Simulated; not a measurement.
## Charge state 0 of V_Si in SiC (F-43m)

One charge state (0) of a vacancy in SiC (F-43m), run in a cell of 128 host atoms with 1 Si taken out.

Calculated with an electronic-structure code; plane-wave PAW DFT, PBEsol; relaxation of all atoms of a supercell; PAW set soft_1.

In doubt: the hybrid run may have settled on a false gap or state (in some of the runs), so the values of those runs are not to be relied on; a hybrid run on one k-point (in some of the runs), which bears on gaps, levels and energies.

## 1. Starting point

The cell holds 127 atoms: 63 Si and 64 C. Its edges and angles: a = 12.323 Å, b = 12.323 Å, c = 12.323 Å, α = 60.0°, β = 60.0°, γ = 60.0°. It derives from SiC (space group F-43m). Nearest the centre at fractional (0.500, 0.500, 0.500): C54 at 1.89 Å, C78 at 1.89 Å, C84 at 1.89 Å, C85 at 1.89 Å, Si77 at 3.08 Å, Si53 at 3.08 Å, Si83 at 3.08 Å, Si55 at 3.08 Å.

Screening for the image-charge correction: ε∞ = 7.06, ε0 = 10.44, computed on the host (DFPT, PBEsol).

The cell's shortest repeat is 12.3 Å.

The run is spin-polarised, with the moment locked to 2 μB.

## 2. Relaxing the atoms, PBEsol

Random displacements of about 0.04 Å break the site symmetry at the start, so that the relaxation can reach a distorted minimum if there is one. Forces are taken at one point at (¼, ¼, ¼). The moment is locked at 2 μB to get this spin state; other moments, where tried, are runs of their own.

Input file q0_M2.relax/input.yaml:

```yaml
crystal:
  lattice:
    - [0.0, 2.1784555, 2.1784555]
    - [2.1784555, 0.0, 2.1784555]
    - [2.1784555, 2.1784555, 0.0]
  atoms:
    - { symbol: Si, position: [0.0, 0.0, 0.0] }
    - { symbol: C, position: [0.25, 0.25, 0.25] }
  supercell: [4, 4, 4]
  defects: [{ vacancy: 84 }]
basis:
  ecutwfc: 420
  xc_grid: 2
hamiltonian:
  xc: pbesol
  pseudopotentials: { kind: paw, paw: { folder: soft_1 }, xc_functional: pbe }
kpoints:
  mp_grid: { grid: [1, 1, 1], shift: [0.25, 0.25, 0.25] }
magnetization:
  spin_polarized: true
  initial_magnetization: 2
  spin_locking: { lock_magnetization: hard }
scf:
  occupations: { method: fixed }
  max_iter: 60
output:
  forces: true
  charged_corrections:
    epsilon: 7.06
    static_epsilon: 10.44
    defect_position: [0.5, 0.5, 0.5]
relax:
  f_tol: 0.015
  max_steps: 60
  random_displacement: { amplitude: 0.04, seed: 7288 }
checkpoint:
  write: "../q0_M2.relax.run"
  compress: false
  write_wavefunctions: true
  write_every: 100000
```

Started as:

```sh
$ dft run input.yaml --threads 32 --pin off --max-ram 84787MiB --backend cuda --events-out ev --progress --plain --runs-dir out --max-vram 78GiB
```

Numbers of over 12 decimals in the logs are rounded to 6 here.

The log of the run:

```text
[... repeated set-up lines and file paths are left out, and long positions are rounded to six places ...]
Engine: dft, aarch64-unknown-linux-gnu
Pseudopotentials: kind: paw
Pseudopotential: Si, paw, valence charge 4, recommended cutoff 420 eV (normal), soft_1/Si.paw
Pseudopotential: C, paw, valence charge 4, recommended cutoff 420 eV (normal), soft_1/C.paw
Functional definition: PBEsol
  exchange = pbesol_x
  correlation = pbesol_c
[...]
Crystal: 127 atoms, lattice volume = 1323.293 Å³
Basis set: ecut = 420 eV, 25893 PW (Γ), exchange–correlation on 180×180×180 points (8 copies of the dense FFT grid, shifted against one another)
Bands: 382, of which v1, the nominal top of the filled ones, is band 254 counted from 1 (253 counted from 0)
Symmetry: 1 space group operations
k-points: 1
Non-local potential: Si, projectors of the file, l = 0: 2, l = 1: 2, l = 2: 1
Non-local potential: C, projectors of the file, l = 0: 2, l = 1: 2, l = 2: 1
PAW form: soft (Blöchl's): semilocal exchange-correlation on the pseudo side does not see the compensation charge
PAW frozen core: Si, regenerated for the run's functional, and the local potential with it (the file was generated under x = pbe(κ = 0.804, μ = 0.219515), c = pbe(β = 0.066725))
PAW frozen core: C, regenerated for the run's functional, and the local potential with it (the file was generated under x = pbe(κ = 0.804, μ = 0.219515), c = pbe(β = 0.066725))
PAW one-centre angular grid: Si, 110 points (default); XC on 64 Gauss nodes
PAW one-centre angular grid: C, 110 points (default); XC on 64 Gauss nodes
Initial density: superposition of atomic densities (chi_scale 0.1, normalization cell)
Starting moments: Σ|m| = 2 μB on 127 of 127 sites
Initial wavefunctions: pseudopotential atomic-orbital guess
[...]
Functional: x = pbesol(κ = 0.804, μ = 0.123457), c = pbesol(β = 0.046)
SCF iter   1: F=—  HF=-55071.049528 eV  |Δ(HF+E_count)|=         —  Δρ=7.31e-2 (↑7.31e-2 ↓7.30e-2)  dr2=3.44e2  dr2_m=4.77e-1  M=2.000 μB ∫|m|=2.042 μB  Hψ=2584
preconditioner: auto → Resta (q_TF=auto, 2.326 Å⁻¹)  ε∞=4.2  [insulator: Δε(μ)=0.084 eV  Ē_g=12.829 eV  n_scr=282 (ndim 8)  ℏωp=23.0 eV  f_vac=0.000  ε∞_Penn≈4.2]
spin=Collinear: Resta preconditioning applied to the charge; magnetization (m = ρ↑ − ρ↓) channel mixes plain (no charge-response kernel on spin).
SCF iter   2: F=—  HF=-54993.813848 eV  |Δ(HF+E_count)|=    7.72e1  Δρ=4.14e-2 (↑4.14e-2 ↓4.10e-2)  dr2=1.06e2  dr2_m=2.65e-1  M=2.000 μB ∫|m|=2.040 μB  Hψ=1295
[...]
SCF iter  38: F=-54960.815545 eV  HF=-54960.815545 eV  |Δ(HF+E_count)|=   2.54e-7  Δρ=3.30e-6 (↑3.30e-6 ↓2.44e-6)  dr2=3.43e-7  dr2_m=6.47e-8  M=2.000 μB ∫|m|=2.513 μB  Hψ=2162
at 10 of the mixer's solves, the last at iteration 27, it left a direction of its history that read negative out of its fit and stepped the other way along it
SCF 1 converged in 38 iterations: F = -54960.815545 eV  dr2 = 3.43e-7
  greatest PAW one-centre occupation: 0.680 electrons in one spin orbital (limit 2), on the C atom at site 53 (counted from 0), in its partial waves of l = 0
relax step   1: F+E_penalty+E_count = -54960.81554488 eV  Δ(F+E_penalty+E_count) = +0.000e0 eV  max|allowed force component| = 2.091e0 eV/Å  Δτ_max = 0.0000 Å  (38 SCF iters, dr2 threshold 5.63e-6 eV, accepted)
[... the SCF cycles and remarks between the steps are left out from here to the last step ...]
relax step   2: F+E_penalty+E_count = -54963.30289031 eV  Δ(F+E_penalty+E_count) = -2.487e0 eV  max|allowed force component| = 1.186e0 eV/Å  Δτ_max = 0.1510 Å  (8 SCF iters, dr2 threshold 1.00e-4 eV, accepted)
relax step   3: F+E_penalty+E_count = -54964.11462104 eV  Δ(F+E_penalty+E_count) = -8.117e-1 eV  max|allowed force component| = 2.935e-1 eV/Å  Δτ_max = 0.0556 Å  (9 SCF iters, dr2 threshold 8.79e-5 eV, accepted)
relax step   4: F+E_penalty+E_count = -54964.12153448 eV  Δ(F+E_penalty+E_count) = -6.913e-3 eV  max|allowed force component| = 2.246e-1 eV/Å  Δτ_max = 0.0449 Å  (10 SCF iters, dr2 threshold 5.38e-6 eV, accepted)
relax step   5: F+E_penalty+E_count = -54964.14310536 eV  Δ(F+E_penalty+E_count) = -2.157e-2 eV  max|allowed force component| = 7.789e-3 eV/Å  Δτ_max = 0.0167 Å  (9 SCF iters, dr2 threshold 3.15e-6 eV, accepted)
relax step   6: F+E_penalty+E_count = -54964.14310543 eV  Δ(F+E_penalty+E_count) = -7.114e-8 eV  max|allowed force component| = 7.791e-3 eV/Å  Δτ_max = 0.0000 Å  (5 SCF iters, accepted)
relax step   7: F+E_penalty+E_count = -54964.14313952 eV  Δ(F+E_penalty+E_count) = -3.409e-5 eV  max|allowed force component| = 3.025e-3 eV/Å  Δτ_max = 0.0015 Å  (7 SCF iters, accepted)
[...]
SCF iter   2: F=—  HF=-54964.143144 eV  |Δ(HF+E_count)|=   1.40e-4  Δρ=9.13e-6 (↑9.13e-6 ↓8.16e-6)  dr2=3.06e-6  dr2_m=6.33e-8  M=2.000 μB ∫|m|=2.600 μB  Hψ=804
SCF iter   3: F=—  HF=-54964.143144 eV  |Δ(HF+E_count)|=   7.24e-7  Δρ=5.09e-6 (↑5.09e-6 ↓3.75e-6)  dr2=8.22e-7  dr2_m=3.93e-8  M=2.000 μB ∫|m|=2.600 μB  Hψ=909
iter 4 did not close the SCF: its close was put off for a magnetic moment that had not settled (scf_convergence_deferred on its scf_iter line)
SCF iter   4: F=-54964.143143 eV  HF=-54964.143144 eV  |Δ(HF+E_count)|=   1.47e-7  Δρ=1.18e-6 (↑1.08e-6 ↓1.18e-6)  dr2=9.00e-8  dr2_m=1.61e-9  M=2.000 μB ∫|m|=2.600 μB  Hψ=2204
iter 5 did not close the SCF: its close was put off for a magnetic moment that had not settled (scf_convergence_deferred on its scf_iter line)
SCF iter   5: F=-54964.143144 eV  HF=-54964.143144 eV  |Δ(HF+E_count)|=   4.33e-9  Δρ=9.62e-7 (↑9.62e-7 ↓5.41e-7)  dr2=1.81e-8  dr2_m=3.25e-9  M=2.000 μB ∫|m|=2.600 μB  Hψ=2147
SCF iter   6: F=-54964.143144 eV  HF=-54964.143144 eV  |Δ(HF+E_count)|=   2.63e-9  Δρ=5.20e-7 (↑5.20e-7 ↓2.32e-7)  dr2=4.77e-9  dr2_m=1.22e-9  M=2.000 μB ∫|m|=2.600 μB  Hψ=1514
SCF 8 converged in 6 iterations: F = -54964.143144 eV  dr2 = 4.77e-9
relax step   8: F+E_penalty+E_count = -54964.14314353 eV  Δ(F+E_penalty+E_count) = -4.014e-6 eV  max|allowed force component| = 5.138e-4 eV/Å  Δτ_max = 0.0008 Å  (6 SCF iters, accepted)
[...]
NSCF: frozen V_eff on 1 k-points
the band table was solved once a step of the walk had ended and its energy, with any forces and stress, was formed, with the checks that follow a solve (5030 applications of the Hamiltonian). They found nothing against the state; [...]
SCF converged after 6 iterations
Stability checked in part: among states of this total moment the steps that led to this state did not find it unstable. No probe was made; neither looks for a lower state of another moment (fixed_total_moment; see scf.lower_state_search)
Magnetization: 2.0000 μB (255.0000 up, 253.0000 down)
Absolute magnetization: 2.6067 μB (∫|ρ↑−ρ↓|, with the PAW one-centre terms)
Spin contamination: 0.0992 ħ² per cell (⟨S²⟩ above its minimum at these occupations)
Per-site moments (μB) at R_I (Å): [(9.615775711771244e-6, 0.777798), (-6.581693086696883e-5, 0.778034), (-2.762637820875265e-7, 0.778179), [... 6 left out ...]
Free energy (F): -54964.143144 eV
Harris-Foulkes:  -54964.143144 eV  (|F-HF|=2.14e-9)
Internal energy: -54964.143144 eV  (E = F + TS)
E sigma→0 (E₀):  -54964.143144 eV
Fermi energy:    9.754373 (↑ 9.754373, ↓ 9.163997) eV
--- Per-component energies (eV) ---
  E_band       = 1716.182390
  E_kinetic    = 8467.826612
  E_local      = -6331.337993  (includes V_loc(G=0)·N_el)
  E_nonlocal   = 2882.908303
  E_hartree    = 2095.001826
  E_xc         = -6644.212276
  E_vxc        = -6886.973146  (∫ρ·V_xc dr)
  E_paw        = -37513.335101  (= ΣΔE_a)
  E_vpaw       = -606.247932  (= ΣTr[D̂ρ^β])
  E_aug_tail   = 0.003070  (compensation charges beyond the density's cutoff)
  E_ewald      = -17924.336339
  E_core_change = 3.338755  (= ΣΔE_core)
  E_smearing   = -0.000000  (= −TS)
  E_closure    = 0.000000  (closes the sum)
  Σ components = -54964.143144   (vs F -54964.143144, Δ=0.00e0)
--- Forces (eV/Å), atoms counted from 1 ---
  atom   1  Si    -0.00002718     0.00005296    -0.00008049
  atom   2  C      0.00005453     0.00000022     0.00001350
  [... 4 atoms left out ...]
  [... 121 more lines of this table ...]
  max |Σ_I F_I| component: 5.40e-5 eV/Å
--- Band table (eV) ---
  k-point 0 ↑: bands = ["-6.0734", "-5.4732", "-5.0951", "-5.0942", "-5.0495", "-4.8899", "-4.8894", "-4.8227", "-4.7059", "-4.7054", [... rest cut ...]
  k-point 0 ↓: bands = ["-6.0621", "-5.4624", "-5.0892", "-5.0821", "-5.0404", "-4.8842", "-4.8710", "-4.7962", "-4.7003", "-4.6892", [... rest cut ...]
--- Relaxed structure (8 steps of the walk, 8 accepted, 0 SCFs on fresh bases) ---
  F+E_penalty+E_count = -54964.14314353 eV   max|allowed force component| = 5.138e-4 eV/Å
  atoms:
    - { symbol: Si, position: [0.000242, -0.000126, -0.000178] }
    - { symbol: C, position: [0.062770, 0.062402, 0.062446] }
    [... 4 atoms left out ...]
  [... 121 more lines of this table ...]
```

It took 21 s on 1 × NVIDIA GB200 with 32 threads of Arm Neoverse V2, shared host; peak memory 2 GiB.

Step by step:

```
step  energy less that of the first step (eV)  largest force component (eV/Å)
   1                                   0.0000                          2.0912
   2                                  -2.4873                          1.1859
   3                                  -3.2991                          0.2935
   4                                  -3.3060                          0.2246
   5                                  -3.3276                          0.0078
   6                                  -3.3276                          0.0078
   7                                  -3.3276                          0.0030
   8                                  -3.3276                          0.0005
```

The atoms that moved most (Å, from the sites as typed, ahead of the random displacement, the mean shift of all atoms taken out):

| atom | dx | dy | dz | length |
| --- | --- | --- | --- | --- |
| C84 | -0.114 | -0.114 | 0.110 | 0.195 |
| C85 | 0.110 | 0.110 | 0.116 | 0.194 |
| C78 | -0.117 | 0.103 | -0.102 | 0.186 |
| C54 | 0.103 | -0.117 | -0.102 | 0.186 |
| Si90 | 0.034 | 0.003 | -0.005 | 0.035 |
| Si114 | 0.003 | 0.034 | -0.005 | 0.035 |
| Si83 | -0.004 | -0.004 | -0.030 | 0.030 |
| Si55 | -0.009 | 0.015 | 0.011 | 0.021 |

The largest force component ends at 0.0005 eV/Å, within the tolerance of 0.015 eV/Å. The energy fell by 3.33 eV, counted from the randomly displaced start.

The atoms nearest to the centre after the run:

| atom | distance (Å) |
| --- | --- |
| C54 | 2.070 |
| C78 | 2.073 |
| C85 | 2.081 |
| C84 | 2.083 |
| Si55 | 3.064 |
| Si79 | 3.066 |
| Si86 | 3.075 |
| Si90 | 3.076 |
| Si114 | 3.078 |
| Si92 | 3.080 |
| Si61 | 3.081 |
| Si53 | 3.082 |
| Si116 | 3.082 |
| Si77 | 3.084 |
| Si108 | 3.085 |
| Si83 | 3.087 |

## 3. A series in k-points

Input file q0_M2.kg/input.yaml:

```yaml
crystal:
  checkpoint: "../q0_M2.relax.run"
  host: checkpoint
basis:
  ecutwfc: 420
  xc_grid: 2
hamiltonian:
  xc: hse06
  pseudopotentials: { kind: paw, paw: { folder: soft_1 } }
kpoints:
  mp_grid: { grid: [1, 1, 1] }
magnetization:
  spin_polarized: true
  initial_magnetization: 2
  spin_locking: { lock_magnetization: hard }
scf:
  occupations: { method: fixed }
  max_iter: 60
output:
  forces: true
  charged_corrections:
    epsilon: 7.06
    static_epsilon: 10.44
    defect_position: [0.5, 0.5, 0.5]
  eigenvalues: true
checkpoint:
  read: "../q0_M2.relax.run"
  write: "../q0_M2.kg.run"
  compress: false
  write_wavefunctions: false
  write_every: 100000
```

Single points on the same structure, on 1 × NVIDIA GB200 with 32 threads of Arm Neoverse V2, shared host:

```
                     setting  threads  energy less the last (eV)  largest force (eV/Å)  SCF cycles  time  peak memory (GiB)
         1x1x1 Gamma-centred       32                     6.7214                 0.255          28  19 s                2.1
1x1x1 shifted 0.25 0.25 0.25       32                     3.2064                 0.244          28  21 s                3.5
         2x2x2 Gamma-centred       32                     0.0552                 0.318          36  79 s                9.3
   2x2x2 shifted 0.5 0.5 0.5       32                     0.0000                 0.316          33  58 s                7.5
```

## 4. Summary of results

```yaml
charge: 0
total_moment: 2.00 μB, locked in the input
energy_gained_in_the_first_finished_relaxation_of_this_state_as_set_up: 3.33 eV, from the randomly displaced start
largest_displacement_from_the_ideal_sites: 0.20 Å
atoms_nearest_to_the_centre: C 2.07, C 2.07, C 2.08, C 2.08, Si 3.06, Si 3.07, Si 3.08, Si 3.08, Si 3.08, Si 3.08, Si 3.08, Si 3.08, Si 3.08, Si 3.08 Å
```

What this shows: At charge 0 the cell relaxes by 3.33 eV from its start (a figure that depends in part on that start) in its first finished relaxation; after the last one (PBEsol) atoms stand up to 0.20 Å from the ideal sites. The energy fell by 3.328 eV from the randomly displaced start; against the sites as typed, C84 ends farthest off, by 0.20 Å, once the mean shift is taken out. The character of the states at the filling edge was not obtained, because no run with that analysis finished for this charge. What this leaves open: one k-point off the zone centre stands for the whole zone; PBEsol makes the gap too small and tends to spread out bound carriers.

[Logs are printed without paths, hosts, clocks, repeated set-up lines and the standing remarks that a program may print on its own settings, such as how far it seeks lower states.]

[Hosts, paths, dates, database ids (printed as entryN), source tags and the programs' standing remarks are cut or masked in the printed files.]

[A defect's name tells the site on which it was built; relaxed atoms can leave that site.]

[For some hosts the program warned that the k-mesh of the response run may be too coarse for force constants and the static dielectric constant; such warnings are not shown here.]
